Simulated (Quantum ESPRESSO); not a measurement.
# AgBr (Fm-3m): interpolated phonons against the q mesh, part 2 of 4

Aim: what coarser q meshes make of the phonon bands of AgBr (Fm-3m).

Quantum ESPRESSO 7.5; DFT LDA, scalar-relativistic, plane waves, JTH PAW pseudopotentials.

So far. Step 2 (A probe with smearing): A gap of 0.37 eV opens on this mesh, so the crystal is taken as an insulator; the start stands at -4.2 GPa. Step 4 (Self-consistent run for the response): The cell stands at 0.032 GPa, close enough for phonons. The relaxed cell has a = 5.584 Å (conventional setting).

The database entry behind the starting cell differs from later determinations by our own check (about 0.6 % short of the room-temperature cell), so it need not match the best structure at ambient conditions.

**5. Linear response on the mesh**

Linear response treats each wavevector in the unit cell, with no supercell; the 4×4×4 mesh fixes the range of the force constants to be had.

ph.in

```
phonons
 &inputph
    prefix='x',
    outdir='./tmp',
    fildyn='x.dyn',
    tr2_ph=1.0d-18,
    epsil=.true.,
    ldisp=.true.,
    nq1=4,
    nq2=4,
    nq3=4,
 /
```

On the command line:

```console
OMP_NUM_THREADS=1 mpirun -n 4 ph.x -nk 4 -in ph.in > ph.out
```

Numbers of over 12 decimals in the logs are rounded to 6 here.

Log:

```text
[banners, grids, parts of the stress and lines that vanish by symmetry left out]
[banner, memory and clock lines left out]
Program PHONON v.7.5

[...]
Exchange-correlation= PW
                           (   1   4   0   0   0   0   0)
[...]
(   8 q-points):
[...]
kinetic-energy cut-off    =      40.0000  Ry
     charge density cut-off    =     200.0000  Ry
     convergence threshold     =      1.0E-18
[...]
Exchange-correlation= PW
                           (   1   4   0   0   0   0   0)
[...]
q = (   0.0000000   0.0000000   0.0000000 )
     49 Sym.Ops. (with q -> -q+G )
     G cutoff =  564.1196  (  14163 G-vectors)     FFT grid: ( 36, 36, 36)
     G cutoff =  451.2957  (   9985 G-vectors)  smooth grid: ( 32, 32, 32)
     number of k points=    72
[...]
Mode symmetry, O_h (m-3m)  point group:
[...]
Dielectric constant
[...]
End of electric fields calculation
          Dielectric constant in cartesian axis
          (       6.877139532      -0.000000000      -0.000000000 )
          (      -0.000000000       6.877139532      -0.000000000 )
          (      -0.000000000       0.000000000       6.877139532 )
          Effective charges (d Force / dE) in cartesian axis without acoustic sum rule applied (asr)
           atom    1  Ag    Mean Z*:        1.50656
      Ex  (        1.50656       -0.00000        0.00000 )
      Ey  (       -0.00000        1.50656        0.00000 )
      Ez  (       -0.00000        0.00000        1.50656 )
           atom    2  Br    Mean Z*:       -1.50668
      Ex  (       -1.50668       -0.00000        0.00000 )
      Ey  (       -0.00000       -1.50668       -0.00000 )
      Ez  (        0.00000       -0.00000       -1.50668 )
          Effective charges Sum: Mean:       -0.00012
[...]
Effective charges (d Force / dE) in cartesian axis with asr applied:
           atom    1  Ag    Mean Z*:        1.50662
[...]
atom    2  Br    Mean Z*:       -1.50662
[...]
Representation #   1 modes #   1   2   3
[...]
End of self-consistent calculation
     Convergence has been achieved
     Representation #   2 modes #   4   5   6
[...]
End of self-consistent calculation
     Convergence has been achieved
[...]
Dielectric constant in cartesian axis
          (       6.877139532      -0.000000000      -0.000000000 )
          (      -0.000000000       6.877139532      -0.000000000 )
          (      -0.000000000       0.000000000       6.877139532 )
          Effective charges (d Force / dE) in cartesian axis without acoustic sum rule applied (asr)
           atom    1  Ag    Mean Z*:        1.50656
      Ex  (        1.50656       -0.00000        0.00000 )
      Ey  (       -0.00000        1.50656        0.00000 )
      Ez  (       -0.00000        0.00000        1.50656 )
           atom    2  Br    Mean Z*:       -1.50668
      Ex  (       -1.50668       -0.00000        0.00000 )
      Ey  (       -0.00000       -1.50668       -0.00000 )
      Ez  (        0.00000       -0.00000       -1.50668 )
          Effective charges Sum: Mean:       -0.00012
[...]
Effective charges (d Force / dE) in cartesian axis with asr applied:
           atom    1  Ag    Mean Z*:        1.50662
[...]
atom    2  Br    Mean Z*:       -1.50662
[...]
Effective charges (d P / du) in cartesian axis
[...]
q = (    0.000000000   0.000000000   0.000000000 )
[...]
freq (    1) =       0.033325 [THz] =       1.111589 [cm-1]
     freq (    2) =       0.033325 [THz] =       1.111589 [cm-1]
     freq (    3) =       0.033325 [THz] =       1.111589 [cm-1]
     freq (    4) =       2.925754 [THz] =      97.592643 [cm-1]
     freq (    5) =       2.925754 [THz] =      97.592643 [cm-1]
     freq (    6) =       2.925754 [THz] =      97.592643 [cm-1]
[...]
Mode symmetry, O_h (m-3m)  point group:
     freq (   1-   3) =          1.1  [cm-1]   --> T_1u G_15  G_4- I
     freq (   4-   6) =         97.6  [cm-1]   --> T_1u G_15  G_4- I
[...]
Mode symmetry, C_3v (3m)   point group:
[...]
Representation #   1 mode #   1
[...]
End of self-consistent calculation
     Convergence has been achieved
     Representation #   2 mode #   2
[...]
End of self-consistent calculation
     Convergence has been achieved
     Representation #   3 modes #   3   4
[...]
Convergence has been achieved
     Representation #   4 modes #   5   6
[...]
Convergence has been achieved
[...]
q = (   -0.250000000   0.250000000  -0.250000000 )
[...]
freq (    1) =       1.105603 [THz] =      36.878958 [cm-1]
     freq (    2) =       1.105603 [THz] =      36.878958 [cm-1]
     freq (    3) =       2.218666 [THz] =      74.006718 [cm-1]
     freq (    4) =       2.645734 [THz] =      88.252202 [cm-1]
     freq (    5) =       2.645734 [THz] =      88.252202 [cm-1]
     freq (    6) =       4.168037 [THz] =     139.030758 [cm-1]
[...]
Mode symmetry, C_3v (3m)   point group:
     freq (   1-   2) =         36.9  [cm-1]   --> E    L_3
     freq (   3-   3) =         74.0  [cm-1]   --> A_1  L_1
     freq (   4-   5) =         88.3  [cm-1]   --> E    L_3
     freq (   6-   6) =        139.0  [cm-1]   --> A_1  L_1
[...]
Mode symmetry, D_3d (-3m)  point group:
[...]
Representation #   1 mode #   1
[...]
Convergence has been achieved
     Representation #   2 modes #   2   3
[...]
Convergence has been achieved
     Representation #   3 mode #   4
[...]
Convergence has been achieved
     Representation #   4 modes #   5   6
[...]
Convergence has been achieved
[...]
q = (    0.500000000  -0.500000000   0.500000000 )
[...]
freq (    1) =       1.334395 [THz] =      44.510639 [cm-1]
     freq (    2) =       1.334395 [THz] =      44.510639 [cm-1]
[...]
Mode symmetry, D_3d (-3m)  point group:
     freq (   1-   2) =         44.5  [cm-1]   --> E_g  L_3
     freq (   3-   4) =         73.3  [cm-1]   --> E_u  L_3'
     freq (   5-   5) =        104.7  [cm-1]   --> A_2u L_2'
     freq (   6-   6) =        142.8  [cm-1]   --> A_1g L_1
[...]
Mode symmetry, C_4v (4mm)  point group:
[...]
Convergence has been achieved
[...]
Convergence has been achieved
[...]
Convergence has been achieved
[...]
Convergence has been achieved
[...]
q = (    0.000000000   0.500000000   0.000000000 )
[...]
Mode symmetry, C_4v (4mm)  point group:
     freq (   1-   2) =         23.7  [cm-1]   --> E    G_5 D_5
     freq (   3-   3) =         88.0  [cm-1]   --> A_1  G_1 D_1
     freq (   4-   5) =        111.4  [cm-1]   --> E    G_5 D_5
     freq (   6-   6) =        117.8  [cm-1]   --> A_1  G_1 D_1
[...]
Mode symmetry, C_s (m)     point group:
[...]
q = (    0.750000000  -0.250000000   0.750000000 )
[...]
Mode symmetry, C_s (m)     point group:
     freq (   1-   1) =         43.2  [cm-1]   --> A''
     freq (   2-   2) =         60.0  [cm-1]   --> A'
     freq (   3-   3) =         70.1  [cm-1]   --> A'
     freq (   4-   4) =        102.6  [cm-1]   --> A''
     freq (   5-   5) =        114.8  [cm-1]   --> A'
     freq (   6-   6) =        141.3  [cm-1]   --> A'
[...]
Mode symmetry, C_2v (mm2)  point group:
[...]
q = (    0.500000000   0.000000000   0.500000000 )
[...]
Mode symmetry, C_2v (mm2)  point group:
     freq (   1-   1) =         35.3  [cm-1]   --> B_2  D_4  S_4
     freq (   2-   2) =         50.1  [cm-1]   --> B_1  D_3  S_3
     freq (   3-   3) =         74.4  [cm-1]   --> B_1  D_3  S_3
     freq (   4-   4) =         94.9  [cm-1]   --> A_1  D_1  S_1
     freq (   5-   5) =        125.1  [cm-1]   --> B_2  D_4  S_4
     freq (   6-   6) =        129.6  [cm-1]   --> A_1  D_1  S_1
[...]
Mode symmetry, D_4h(4/mmm) point group:
[...]
Convergence has been achieved
[...]
Convergence has been achieved
[...]
Convergence has been achieved
[...]
Convergence has been achieved
[...]
q = (    0.000000000  -1.000000000   0.000000000 )
[...]
freq (    5) =       3.680696 [THz] =     122.774792 [cm-1]
     freq (    6) =       4.424591 [THz] =     147.588483 [cm-1]
[...]
Mode symmetry, D_4h(4/mmm) point group:
     freq (   1-   2) =         31.2  [cm-1]   --> E_u  X_5' M_5'
     freq (   3-   3) =         49.8  [cm-1]   --> A_2u X_4' M_4'
     freq (   4-   5) =        122.8  [cm-1]   --> E_u  X_5' M_5'
     freq (   6-   6) =        147.6  [cm-1]   --> A_2u X_4' M_4'
[...]
Mode symmetry, D_2d (-42m) point group:
[...]
Representation #   1 mode #   1
[...]
Convergence has been achieved
     Representation #   2 mode #   2
[...]
Convergence has been achieved
     Representation #   3 modes #   3   4
[...]
End of self-consistent calculation
     Convergence has been achieved
     Representation #   4 modes #   5   6
[...]
End of self-consistent calculation
     Convergence has been achieved
[...]
q = (   -0.500000000  -1.000000000   0.000000000 )
[...]
freq (    1) =       1.269616 [THz] =      42.349825 [cm-1]
     freq (    2) =       1.269616 [THz] =      42.349825 [cm-1]
     freq (    3) =       2.501781 [THz] =      83.450434 [cm-1]
     freq (    4) =       3.124512 [THz] =     104.222513 [cm-1]
     freq (    5) =       4.085229 [THz] =     136.268564 [cm-1]
     freq (    6) =       4.085229 [THz] =     136.268564 [cm-1]
[...]
Mode symmetry, D_2d (-42m) point group:
     freq (   1-   2) =         42.3  [cm-1]   --> E    X_5  W_3
     freq (   3-   3) =         83.5  [cm-1]   --> B_2  X_3  W_2
     freq (   4-   4) =        104.2  [cm-1]   --> A_1  X_1  W_1
     freq (   5-   6) =        136.3  [cm-1]   --> E    X_5  W_3
```

Run time: 22 min. Hardware: 4 MPI ranks of Intel Xeon 6975P-C (Granite Rapids), shared host; 89 min of CPU time.

This step gave:

```yaml
miss_of_the_charge_sum_rule: 1.20e-4 e
largest_acoustic_frequency_at_the_zone_centre_before_the_sum_rule: 1.11 cm⁻¹
highest_optical_zone_centre_mode_no_lo_to_term: 97.59 cm⁻¹
lowest_optical_zone_centre_mode: 97.59 cm⁻¹
mean_high_frequency_dielectric_constant: 6.877
largest_born_charge_in_size_third_of_the_trace: 1.507 e
lowest_mode_on_the_q_mesh_acoustic_ones_at_the_zone_centre_apart: 23.66 cm⁻¹
```

Frequencies (cm⁻¹) at each irreducible wavevector; negative means imaginary. Frequencies by wavevector:

```tsv
q (fractions)	star	mode 1	mode 2	mode 3	mode 4	mode 5	mode 6
0 0 0	1	1.11	1.11	1.11	97.59	97.59	97.59
0 0 0.25	8	36.88	36.88	74.01	88.25	88.25	139
0 0 -0.5	4	44.51	44.51	73.29	73.29	104.7	142.8
0 0.25 0.25	6	23.66	23.66	88.04	111.4	111.4	117.8
0 0.25 -0.5	24	43.19	59.99	70.13	102.6	114.8	141.3
0 0.25 -0.25	12	35.35	50.14	74.4	94.9	125.1	129.6
0 -0.5 -0.5	3	31.19	31.19	49.83	122.8	122.8	147.6
0.25 -0.5 -0.25	6	42.35	42.35	83.45	104.2	136.3	136.3
```

Born charge (rows field, columns displacement), before the sum rule (e), principal values of the symmetric part by kind of site:

```tsv
atom	atoms with these values	low	middle	high	mean
Ag1	1	1.51	1.51	1.51	1.51
Br2	1	-1.51	-1.51	-1.51	-1.51
```

In full for Ag1:

```
1.51 0.00 0.00
0.00 1.51 0.00
0.00 0.00 1.51
```

High-frequency dielectric tensor:

```
6.88 0.00 0.00
0.00 6.88 0.00
0.00 0.00 6.88
```

The acoustic modes at Γ come out as far as 1.1 cm⁻¹ from zero, where they should vanish, a small numerical error; the Born charges miss their sum rule by 1.2e-4 e, which is good.

**6. Fourier transform to real space**

The dynamical matrices of the mesh are Fourier-transformed to force constants in real space, after the long-range dipole part is taken out.

q2r.in

```
 &input
    fildyn='x.dyn',
    zasr='simple',
    flfrc='x.fc',
 /
```

On the command line:

```console
q2r.x < q2r.in > q2r.out
```

Log:

```text
[banners, grids, parts of the stress and lines that vanish by symmetry left out]
[banner, memory and clock lines left out]
Program Q2R v.7.5

  reading grid info from file x.dyn0

  reading force constants from file x.dyn1
 macroscopic fields = T
   6.87714  -0.00000  -0.00000
  -0.00000   6.87714   0.00000
[...]
na=            1
[...]
na=            2
[...]
-0.00000  -1.50668  -0.00000
   0.00000  -0.00000  -1.50668
  alpha Ewald:    2.820598
  nqs=            1
 q=   0.00000000  0.00000000  0.00000000
  reading force constants from file x.dyn2
  alpha Ewald:    2.820598
  nqs=            8
 q=  -0.25000000  0.25000000 -0.25000000
[...]
reading force constants from file x.dyn7
  alpha Ewald:    2.820598
  nqs=            3
[...]
reading force constants from file x.dyn8
  alpha Ewald:    2.820598
  nqs=            6
[...]
q=  -1.00000000 -0.50000000  0.00000000
 q=   0.00000000 -0.50000000 -1.00000000

      q-space grid ok, #points =   64

      fft-check success (sum of imaginary terms < 10^-12)
```

The job ended after 0.66 s (1 thread).

**7. Dispersion**

From the force constants any wavevector is cheap; points of the mesh come back as solved, but for the sum rule and, in polar crystals, the LO-TO term at Γ; the rest is interpolation.

matdyn.in

```
 &input
    asr='simple',
    flfrc='x.fc',
    flfrq='x.freq',
    flvec='x.modes',
    q_in_band_form=.true.,
    q_in_cryst_coord=.true.,
 /
8
  0.0000000   0.0000000   0.0000000  12  ! GAMMA
  0.0000000   0.5000000   0.5000000  12  ! X
  0.0000000   0.6250000   0.3750000   1  ! U
 -0.3750000   0.3750000  -0.0000000  12  ! K
  0.0000000   0.0000000   0.0000000  12  ! GAMMA
  0.0000000   0.5000000  -0.0000000  12  ! L
 -0.2500000   0.5000000   0.2500000  12  ! W
  0.0000000   0.5000000   0.5000000   1  ! X
```

On the command line:

```console
matdyn.x -in matdyn.in > matdyn.out
```

Log:

```text
[banner, memory and clock lines left out]
Program MATDYN v.7.5

 mass for atomic type   1 not given; uses mass from file x.fc
 mass for atomic type   2 not given; uses mass from file x.fc
```

Wall time 0.65 s (1 thread).

Read from the output:

```yaml
lowest_frequency_on_the_path: 0 cm⁻¹
```

Matdyn.x, sum rule simple. Phonon branches along the path, in cm⁻¹:

```tsv
point	branch 1	branch 2	branch 3	branch 4	branch 5	branch 6
Γ	0	0	0	98	98	133
halfway	24	24	88	111	111	118
X	31	31	50	123	123	148
halfway	36	46	49	118	126	146
U	45	46	70	106	130	142
jump to K	45	46	70	106	130	142
halfway	29	47	75	86	115	131
Γ	0	0	0	98	98	133
halfway	37	37	74	88	88	139
L	44	44	73	73	105	143
halfway	47	57	84	88	112	142
W	42	42	83	104	136	136
halfway	35	48	59	116	127	144
X	31	31	50	123	123	148
```

The phonon branches as a text plot (rows in cm⁻¹):

```
    145 |          *******                     ********      ****
    138 |         *       **              *****        ******
    132 |***     *       *****************              ** **
    126 |   *         ***     *                        *     ***
    120 |    ***********       *                              ***
    114 |      **       *       *                     *      *
    108 |     *          *       **              *   *     **
    101 |  ***                     **           * ***    **
     95 |**               ** ***    *******    *       **
     89 |      **           *      *       ** *      **
     83 |     *                 * *          **      *******
     77 |        *        ** ** **          *  **  **       *
     71 |    *    *            *                 **
     65 |                *        *        *                 *
     58 |          *                                ***
     52 |   *       *** *   ****   *      *        *   *      ***
     46 |              *****    **             *********** ****
     40 |  *           **   **    *      *   **           ***  *
     34 |           ****      **    *      **                ****
     28 |       ****            ** *    * *
     22 | *   **                  * *    *
     15 |   **                     * ** *
      9 |  *                        ***
      3 |**                          ***
         Γ           X  U|K            Γ         L        W     X
```

All branches are real along the path.

**8. Density of states**

Sums over the zone need many more wavevectors than were solved, so the interpolation is sampled on a dense mesh.

matdyn.in

```
 &input
    asr='simple',
    flfrc='x.fc',
    dos=.true.,
    fldos='x.dos',
    nk1=14,
    nk2=14,
    nk3=14,
    deltaE=1.0,
 /
```

On the command line:

```console
matdyn.x -in matdyn.in > matdyn.out
```

Log:

```text
[banner, memory and clock lines left out]
Program MATDYN v.7.5

 mass for atomic type   1 not given; uses mass from file x.fc
 mass for atomic type   2 not given; uses mass from file x.fc
```

The job ended after 1.5 s (1 thread).

This step gave:

- share of modes beyond 3i cm⁻¹ on the dense interpolated mesh: 0
- zero-point energy per atom: 15.75 meV
- heat capacity at 300 K: 24.55 J/(mol atoms K)
- vibrational entropy at 300 K: 50.36 J/(mol atoms K)

The phonon density of states has structure finer than the step of the table below, so its rows give means over 5 cm⁻¹, whole bins alone (the curve runs from 0 to 148 cm⁻¹). Peaks (cm⁻¹: height): total 45.0: 0.0923, 73.0: 0.0888, 94.0: 0.0701, 103.0: 0.0652, 141.0: 0.121; Ag 43.0: 0.0522, 73.0: 0.0737, 94.0: 0.0486, 103.0: 0.0376; Br 46.0: 0.0458, 141.0: 0.105.

Tetrahedra. Table of phonon density of states by wavenumber; means over each step; values in 1/cm⁻¹/cell:

```tsv
wavenumber (cm⁻¹)	total	Ag	Br
5	1.1e-4	6.3e-5	4.5e-5
10	0.00100	5.8e-4	4.2e-4
15	0.00315	0.00184	0.00131
20	0.00758	0.00451	0.00307
25	0.0158	0.00976	0.00603
30	0.0324	0.0210	0.0114
35	0.0525	0.0346	0.0178
40	0.0689	0.0446	0.0243
45	0.0810	0.0442	0.0368
50	0.0618	0.0328	0.0290
55	0.0582	0.0314	0.0268
60	0.0335	0.0205	0.0130
65	0.0157	0.0110	0.00465
70	0.0317	0.0237	0.00805
75	0.0726	0.0561	0.0164
80	0.0496	0.0376	0.0120
85	0.0371	0.0277	0.00945
90	0.0432	0.0277	0.0154
95	0.0605	0.0389	0.0216
100	0.0525	0.0267	0.0258
105	0.0501	0.0232	0.0270
110	0.0396	0.0144	0.0252
115	0.0357	0.0115	0.0242
120	0.0343	0.00984	0.0244
125	0.0389	0.00963	0.0293
130	0.0466	0.00991	0.0367
135	0.0552	0.00928	0.0460
140	0.0974	0.0135	0.0839
145	0.0158	0.00267	0.0131
```

Harmonic thermodynamic functions per atom, summed over the density of states scaled to three modes an atom; melting is ignored. Thermodynamic functions:

```tsv
T (K)	F_vib (meV/atom)	S (J/mol-atom/K)	C_V (J/mol-atom/K)
0	15.75	0	0
50	13.59	11.27	15.58
100	4.13	24.46	21.74
200	-30.35	40.49	24.06
300	-77.76	50.36	24.55
400	-133.8	57.45	24.72
500	-196.3	62.97	24.8
600	-264	67.5	24.84
700	-336	71.33	24.87
800	-411.7	74.65	24.89
900	-490.6	77.58	24.9
1000	-572.4	80.21	24.91
```

At 300 K the heat capacity has reached 98 % of the Dulong-Petit value.

**9. Modes with the sum rule**

A rigid shift of the crystal must cost nothing, but grids and finite bases break this; the acoustic sum rule is imposed before the matrix is diagonalised again. With Born charges the intensities follow, and the static dielectric tensor.

dynmat.in

```
 &input
    fildyn='x.dyn1',
    asr='simple',
    fileig='dynmat.eig',
    lperm=.true.,
 /
```

On the command line:

```console
dynmat.x -in dynmat.in > dynmat.out
```

Log:

```text
[banner, memory and clock lines left out]
Program DYNMAT v.7.5

     Reading Dynamical Matrix from file x.dyn1
     ...Force constants read
     ...epsilon and Z* read
     A direction for q was not specified:TO-LO splitting will be absent

     Polarizability (A^3 units)
     multiply by 0.337947 for Clausius-Mossotti correction
        20.358741   -0.000000   -0.000000
        -0.000000   20.358741    0.000000
        -0.000000   -0.000000   20.358741

     IR activities are in (D/A)^2/amu units

# mode   [cm-1]    [THz]      IR
    1     -0.00   -0.0000    0.0000
    2     -0.00   -0.0000    0.0000
    3     -0.00   -0.0000    0.0000
    4     97.59    2.9256    1.1409
    5     97.59    2.9256    1.1409
    6     97.59    2.9256    1.1409

Electronic dielectric permittivity tensor (relative, adimensional)
         6.877140   -0.000000   -0.000000
        -0.000000    6.877140    0.000000
        -0.000000   -0.000000    6.877140

 ... with zone-center polar mode contributions
        12.746665    0.000000    0.000000
         0.000000   12.746665    0.000000
         0.000000    0.000000   12.746665
```

It took 0.61 s on 1 thread.

Numbers from this step:

| Quantity | Value |
| --- | --- |
| mean static dielectric constant | 12.75 |

Unit eigenvectors of the mass-weighted matrix after the sum rule; no LO-TO term. The modes at Γ (shares of kinetic energy by element, %):

```tsv
mode	frequency (cm⁻¹)	symmetry	Ag %	Br %
1	0.0	acoustic	57	43
2	0.0	acoustic	57	43
3	0.0	acoustic	57	43
4	97.6	T1u	43	57
5	97.6	T1u	43	57
6	97.6	T1u	43	57
```

Displacements in mode 5 (97.6 cm⁻¹), the largest set to 1:
```
Ag1  0.00  0.00 -0.74
Br2  0.00  0.00  1.00
```

Degenerate modes summed, no LO-TO term. Infrared lines, with heights relative to the strongest:

```tsv
position (cm⁻¹)	lines merged	label	IR intensity, relative
98	3	T1u	100
```

Static dielectric tensor (ions relaxed, fixed cell):

```
12.75  0.00  0.00
 0.00 12.75  0.00
 0.00  0.00 12.75
```

The rule moves no optical mode by more than 0.1 cm⁻¹.

[end of part 2 of 4]

[Host names and launcher messages were left out of these logs when they were recorded.]

[Logs are printed without paths, hosts, clocks, repeated set-up lines and the standing remarks that a program may print on its own settings, such as how far it seeks lower states.]

[Hosts, paths, dates, database ids (printed as entryN), source tags and the programs' standing remarks are cut or masked in the printed files.]
